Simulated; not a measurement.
# The vacancy V_O (site 2) in ZrO2 (P2_1/c) at charge +1, part 2 of 2

One charge state (+1) of a vacancy in ZrO2 (P2_1/c), run in a cell of 96 host atoms with 1 O taken out.

Plane-wave PAW DFT, r2SCAN; relaxation and single points of a defect supercell at fixed charge in a uniform background.

So far: Starting point; Geometry, r2SCAN.

### 2. Geometry, r2SCAN (continued)

Level of this step: plane-wave PAW DFT, r2SCAN; relaxation of all atoms of a defect supercell at fixed charge in a uniform background; PAW set soft_1.

Relaxation path:

| step | energy less that of the first step (eV) | largest force component (eV/Å) |
| --- | --- | --- |
| 1 | 0.0000 | 2.5933 |
| 2 | -2.2416 | 1.4825 |
| 3 | -2.9553 | 0.1323 |
| 4 | -2.9681 | 0.0321 |
| 5 | -2.9688 | 0.0074 |

The atoms that moved most (Å, from the sites as typed, ahead of the random displacement, the mean shift of all atoms taken out):

| atom | dx | dy | dz | length |
| --- | --- | --- | --- | --- |
| O66 | -0.048 | 0.143 | -0.025 | 0.153 |
| O71 | -0.095 | 0.002 | -0.037 | 0.102 |
| O67 | 0.023 | 0.000 | -0.094 | 0.097 |
| Zr87 | -0.054 | 0.068 | 0.039 | 0.095 |
| Zr51 | -0.026 | -0.052 | -0.075 | 0.095 |
| Zr61 | 0.052 | -0.040 | 0.059 | 0.088 |
| Zr49 | 0.055 | 0.034 | -0.042 | 0.077 |
| O56 | -0.009 | -0.002 | 0.057 | 0.057 |

The largest force component ends at 0.0074 eV/Å, within the tolerance of 0.02 eV/Å. The energy fell by 2.97 eV, counted from the randomly displaced start.

The atoms nearest to the centre after the run:

| atom | distance (Å) |
| --- | --- |
| Zr51 | 2.245 |
| Zr49 | 2.250 |
| Zr61 | 2.348 |
| Zr87 | 2.361 |
| O66 | 2.442 |
| O71 | 2.453 |
| O67 | 2.571 |
| O56 | 2.606 |

### 3. Levels and charges at this geometry

Defect states can disperse in a cell of this size, so the energy is taken again at a 2×2×2 shifted mesh, on the relaxed structure. This run also reports how far each state near the gap is spread, and the spin density at the nuclei.

The sampling is now a 2×2×2 shifted mesh.

Input file qp1_M1.point/input.yaml:

```yaml
crystal:
  checkpoint: "../qp1_M1.relax.run"
  host: checkpoint
total_charge: 1
basis:
  ecutwfc: 500
  xc_grid: 2
hamiltonian:
  xc: r2scan
  pseudopotentials: { kind: paw, paw: { folder: soft_1 } }
kpoints:
  mp_grid: { grid: [2, 2, 2], shift: [0.5, 0.5, 0.5] }
magnetization:
  spin_polarized: true
  initial_magnetization: 1
  spin_locking: { lock_magnetization: hard }
scf:
  occupations: { method: fermi_dirac, width: 0.01 }
  max_iter: 100
output:
  forces: true
  eigenvalues: true
  charged_corrections:
    epsilon: [[5.41, 0.0, 0.17], [0.0, 5.46, 0.0], [0.17, 0.0, 5.06]]
    static_epsilon: [[24.57, 0.0, 1.56], [0.0, 22.75, 0.0], [1.56, 0.0, 17.9]]
    defect_position: [0.724802, 0.371314, 0.488953]
  eigenstates: { localisation: true }
  populations: true
  efg: {}
checkpoint:
  read: "../qp1_M1.relax.run"
  write: "../qp1_M1.point.run"
  compress: false
  write_wavefunctions: false
  write_every: 100000
```

Launch:

```
dft run input.yaml --threads 8 --pin off --max-ram 15073MiB --backend cpu --events-out ev --progress --plain --runs-dir out
```

Numbers of over 12 decimals in the logs are rounded to 6 here.

Log:

```text
[...]
crystal.checkpoint: the structure is that of <dir>, a `relax` run, at its step 5: its result, under r2scan at a charge of 1 e; 95 atoms read, 0 with a starting moment; crystal.structure_sha256 for this input is
Zr: output.efg is read without spin–orbit coupling, which moves field gradients at and beside such atoms by some per cent and up to a factor of two; PAW files take it under magnetization.noncollinear and magnetization.spin_orbit
[...]
Crystal: 95 atoms, lattice volume = 1132.759 Å³
Basis set: ecut = 500 eV, 28759 PW (Γ), exchange–correlation on 160×160×160 points (8 copies of the dense FFT grid, shifted against one another)
Bands: 476, of which v1, the nominal top of the filled ones, is band 381 counted from 1 (380 counted from 0)
Symmetry: 1 space group operations
[...]
k-points: 4 of 8 (time reversal used)
[...]
Stability of the state it starts from, as read at its close in the collinear treatment: not read, because the mixer in use, unlike msr1, does not test its closes by its own steps (another_mixer); its run was given moments
Starting moments: Σ|m| = 1 μB on 95 of 95 sites; this step starts from the density that it was given
[...]
SCF iter   5: F=-170264.745092 eV  HF=-170264.745092 eV  |F-HF|=6.00e-9  |Δ(HF+E_count)|=   3.74e-8  Δρ=1.22e-6 (↑1.22e-6 ↓1.19e-6)  dr2=5.01e-8  dr2_τ=7.42e-10  dr2_m=3.70e-10  M=1.000 μB ∫|m|=1.052 μB  ethr=1.31e-11  ⟨swp⟩=5.6  Hψ=11515  notcnv=0
SCF 1 converged in 5 iterations: F = -170264.745092 eV  dr2 = 5.01e-8
[...]
this state was not tested for a lower state beside it, because the mixer in use, unlike msr1, does not test its closes by its own steps (another_mixer; see scf.mixing.algorithm and scf.lower_state_search)
SCF converged after 5 iterations
Magnetization: 1.0000 μB (381.0000 up, 380.0000 down)
Absolute magnetization: 1.0578 μB (∫|ρ↑−ρ↓|, with the PAW one-centre terms)
[...]
Per-site moments (μB) at R_I (Å): [(0.00111832, 0.850741), (0.000322674, 0.846409), (7.100400495037827e-5, 0.847022), [... 92 left out ...]
Free energy (F): -170264.745092 eV
[...]
Internal energy: -170264.745092 eV  (E = F + TS)
E sigma→0 (E₀):  -170264.745092 eV
Fermi energy:    12.739940 (↑ 13.130525, ↓ 11.628726) eV
[...]
--- Forces (eV/Å), atoms counted from 1 ---
  atom   1  Zr     0.00329802    -0.00300457    -0.00052296
  atom   2  Zr    -0.00397883     0.00644740     0.00321443
  [... 8 atoms left out ...]
  atom  11  O     -0.00249293    -0.00395042    -0.00044040
  [... 37 atoms left out ...]
  atom  49  Zr    -0.00205875     0.00438194    -0.00190153
  [... 1 atom left out ...]
  atom  51  Zr     0.00246587    -0.00425216    -0.00288751
  [... 4 atoms left out ...]
  atom  56  O     -0.00231204    -0.00117208     0.00740072
  [... 4 atoms left out ...]
  atom  61  Zr    -0.00194414     0.00122467     0.00458298
  [... 4 atoms left out ...]
  atom  66  O     -0.00332944    -0.00220093     0.00074133
  atom  67  O     -0.00109995    -0.00083887     0.00712430
  [... 3 atoms left out ...]
  atom  71  O      0.00562810    -0.00046770    -0.00078257
  [... 15 atoms left out ...]
  atom  87  Zr     0.00250052    -0.00403817     0.00226183
  [... 2 atoms left out ...]
  atom  90  O      0.00228516    -0.00051738     0.00454936
  [... 5 atoms left out ...]
  max |Σ_I F_I| component: 1.65e-3 eV/Å
--- PAW observables at the nuclei: V_zz in 10²¹ V/m², potentials from the cell's mean, atoms counted from 1 ---
  [... 20 lines on atoms farther from the defect left out ...]
  atom  11  O  V_zz =    +1.307592   η = 0.6356   by run symmetry: allowed
            electrostatic potential = -627.677812 V   contact ρ = 2155.503059 e/Å³   contact ρ_s (e/Å³): all electrons +0.010254, valence +0.016775
  [... 74 lines on atoms farther from the defect left out ...]
  atom  49  Zr V_zz =   +12.958426   η = 0.3985   by run symmetry: allowed
[...]
atom  51  Zr V_zz =   +11.962778   η = 0.7569   by run symmetry: allowed
[...]
atom  56  O  V_zz =    +1.447045   η = 0.2104   by run symmetry: allowed
[...]
atom  61  Zr V_zz =    +7.347981   η = 0.6559   by run symmetry: allowed
[...]
atom  66  O  V_zz =    +1.469135   η = 0.9699   by run symmetry: allowed
[...]
atom  67  O  V_zz =    +1.155862   η = 0.6297   by run symmetry: allowed
[...]
atom  71  O  V_zz =    +1.955559   η = 0.9907   by run symmetry: allowed
[...]
atom  87  Zr V_zz =   +11.974481   η = 0.3434   by run symmetry: allowed
[...]
atom  90  O  V_zz =    -1.767593   η = 0.7214   by run symmetry: allowed
[...]
F Makov-Payne    = n/a  (the rows are of the electrons' constant alone; dft place-levels tells what screens the charge)
[...]
--- Band table (eV; the first three rows and the last of 8) ---
[...]
[... further k-points left out ...]
--- Löwdin populations: 95 sites ---
  site symbol       q [e]    m [muB]
     0     Zr     10.4349     0.0011
     1     Zr     10.4382     0.0011
  [... 8 atoms left out ...]
    10      O      6.7006     0.0019
  [... 37 atoms left out ...]
    48     Zr     10.5627     0.2500
  [... 1 atom left out ...]
    50     Zr     10.5514     0.2180
  [... 4 atoms left out ...]
    55      O      6.7596     0.0043
  [... 4 atoms left out ...]
    60     Zr     10.5304     0.1534
  [... 4 atoms left out ...]
    65      O      6.7600     0.0106
    66      O      6.7627     0.0058
  [... 3 atoms left out ...]
    70      O      6.7074     0.0212
  [... 15 atoms left out ...]
    86     Zr     10.5212     0.1205
  [... 2 atoms left out ...]
    89      O      6.7547     0.0063
  [... 5 atoms left out ...]
  spilling = 0.004221 (of n_electrons = 761.000000)
```

Elapsed: 4.3 min, on 8 threads of Arm Neoverse V2, shared host; peak memory 11 GiB.

Under r2SCAN at a 2×2×2 shifted mesh the largest force component on this structure is 0.01 eV/Å.

States next to the filling edge at the first k-point, on the run's own zero (eigenstates.tsv). The participation number counts the atoms that a state is spread over, of 95; bands count from 0.

| spin | band | energy (eV) | occupation | participation | largest share on | share |
| --- | --- | --- | --- | --- | --- | --- |
| down | 374 | 9.495 | 1.00 | 47.2 | O35 | 0.04 |
| down | 375 | 9.529 | 1.00 | 47.7 | O58 | 0.04 |
| down | 376 | 9.597 | 1.00 | 59.4 | O82 | 0.04 |
| down | 377 | 9.643 | 1.00 | 44.3 | O35 | 0.04 |
| down | 378 | 9.814 | 1.00 | 26.3 | O59 | 0.06 |
| down | 379 | 9.849 | 1.00 | 27.4 | O36 | 0.05 |
| down | 380 | 13.410 | 0.00 | 9.7 | Zr49 | 0.19 |
| down | 381 | 14.217 | 0.00 | 60.7 | Zr49 | 0.04 |
| down | 382 | 14.336 | 0.00 | 61.4 | Zr38 | 0.03 |
| down | 383 | 14.443 | 0.00 | 59.7 | Zr51 | 0.03 |
| down | 384 | 14.525 | 0.00 | 36.9 | Zr51 | 0.07 |
| up | 375 | 9.526 | 1.00 | 47.8 | O58 | 0.04 |
| up | 376 | 9.594 | 1.00 | 58.6 | O82 | 0.04 |
| up | 377 | 9.639 | 1.00 | 44.3 | O35 | 0.04 |
| up | 378 | 9.811 | 1.00 | 26.9 | O59 | 0.06 |
| up | 379 | 9.845 | 1.00 | 28.1 | O36 | 0.05 |
| up | 380 | 12.076 | 1.00 | 10.0 | Zr49 | 0.19 |
| up | 381 | 14.180 | 0.00 | 45.5 | Zr49 | 0.07 |
| up | 382 | 14.314 | 0.00 | 56.6 | Zr49 | 0.04 |
| up | 383 | 14.416 | 0.00 | 41.8 | Zr51 | 0.08 |
| up | 384 | 14.454 | 0.00 | 46.2 | Zr51 | 0.06 |
| up | 385 | 14.527 | 0.00 | 54.9 | Zr25 | 0.04 |

Under r2SCAN at the first k-point of a 2×2×2 shifted mesh, the highest filled state is spin up, spread over 10 of 95 atoms, and the lowest empty one, 1.33 eV above it, is spin down, spread over 10 of 95 atoms.

Löwdin populations of the atoms near the centre, and their excess over far atoms of the same element, which can also hold differences between inequivalent host sites (the log counts sites from 0):

| atom | distance from the centre (Å) | electrons | excess |
| --- | --- | --- | --- |
| Zr51 | 2.25 | 10.551 | 0.115 |
| Zr49 | 2.25 | 10.563 | 0.127 |
| Zr61 | 2.35 | 10.530 | 0.094 |
| Zr87 | 2.36 | 10.521 | 0.085 |
| O66 | 2.44 | 6.760 | 0.035 |
| O71 | 2.45 | 6.707 | -0.018 |
| O67 | 2.57 | 6.763 | 0.037 |
| O56 | 2.61 | 6.760 | 0.034 |

The largest moments in the atoms' spheres: Zr49 0.06, Zr51 0.05, Zr61 0.03, O71 0.03, Zr87 0.02, O66 0.02 μB.

Contact couplings A = (2/3) μ0 ge μB gN μN ρs / (2S h), for each element's most abundant magnetic isotope:

| atom | isotope | distance from the centre (Å) | contact spin density (e/Å³) | A (MHz) |
| --- | --- | --- | --- | --- |
| Zr51 | 91Zr | 2.25 | 0.716 | -44.3 |
| Zr49 | 91Zr | 2.25 | 0.606 | -37.4 |
| Zr87 | 91Zr | 2.36 | 0.325 | -20.1 |
| Zr40 | 91Zr | 4.50 | 0.235 | -14.5 |
| O66 | 17O | 2.44 | 0.133 | -12.0 |
| O71 | 17O | 2.45 | 0.131 | -11.8 |
| O89 | 17O | 4.32 | 0.102 | -9.2 |
| O56 | 17O | 2.61 | 0.0894 | -8.0 |
| Zr61 | 91Zr | 2.35 | -0.113 | 7.0 |
| O29 | 17O | 4.06 | 0.0701 | -6.3 |

From the caveats of place-levels on the r2SCAN run of this state at a 2×2×2 shifted mesh, each cut to its opening words:

- charge +1 (1 μB): flagged: stability check not made

### 4. Results

```
charge                                                                 : +1
total moment                                                           : 1.00 μB, locked in the input
energy gained in the first finished relaxation of this state as set up : 2.97 eV, from the randomly displaced start
largest displacement from the ideal sites                              : 0.15 Å
atoms nearest to the centre                                            : Zr 2.25, Zr 2.25, Zr 2.35, Zr 2.36, O 2.44, O 2.45 Å
correction by place-levels, image charge and alignment (r2SCAN)        : 0.01 eV
highest filled state at the first k-point                              : spin up, spread over 10 of 95 atoms
lowest empty state at the first k-point                                : 1.33 eV above it, spin down, spread over 10 of 95 atoms
largest contact hyperfine coupling                                     : -44 MHz (91Zr, Zr51)
```

What this shows: At charge +1 the cell relaxes by 2.97 eV from its start (a figure that depends in part on that start) in its first finished relaxation; after the last one (r2SCAN) atoms stand up to 0.15 Å from the ideal sites; at the first k-point the highest filled state is spread over 10 of 95 atoms and the lowest empty one lies 1.33 eV above it. place-levels (r2SCAN) holds charge +1 at 1 μB, and puts (+2/+1) at 2.54 eV and (+1/0) at 2.92 eV above the valence top, with a gap of 4.16 eV. The energy fell by 2.969 eV from the randomly displaced start; against the sites as typed, O66 ends farthest off, by 0.15 Å, once the mean shift is taken out. Against a neutral run at the same places, place-levels reads the difference in charge as narrow (1.11 Å where it is widest against the cell, wide from 1.76 Å); the carrier so read can be that of either run. Keep in mind: r2SCAN makes the gap too small and tends to spread out bound carriers.

[Logs are printed without paths, hosts, clocks, repeated set-up lines and the standing remarks that a program may print on its own settings, such as how far it seeks lower states.]

[Hosts, paths, dates, database ids (printed as entryN), source tags and the programs' standing remarks are cut or masked in the printed files.]

[A defect's name tells the site on which it was built; relaxed atoms can leave that site.]

[For some hosts the program warned that the k-mesh of the response run may be too coarse for force constants and the static dielectric constant; such warnings are not shown here.]
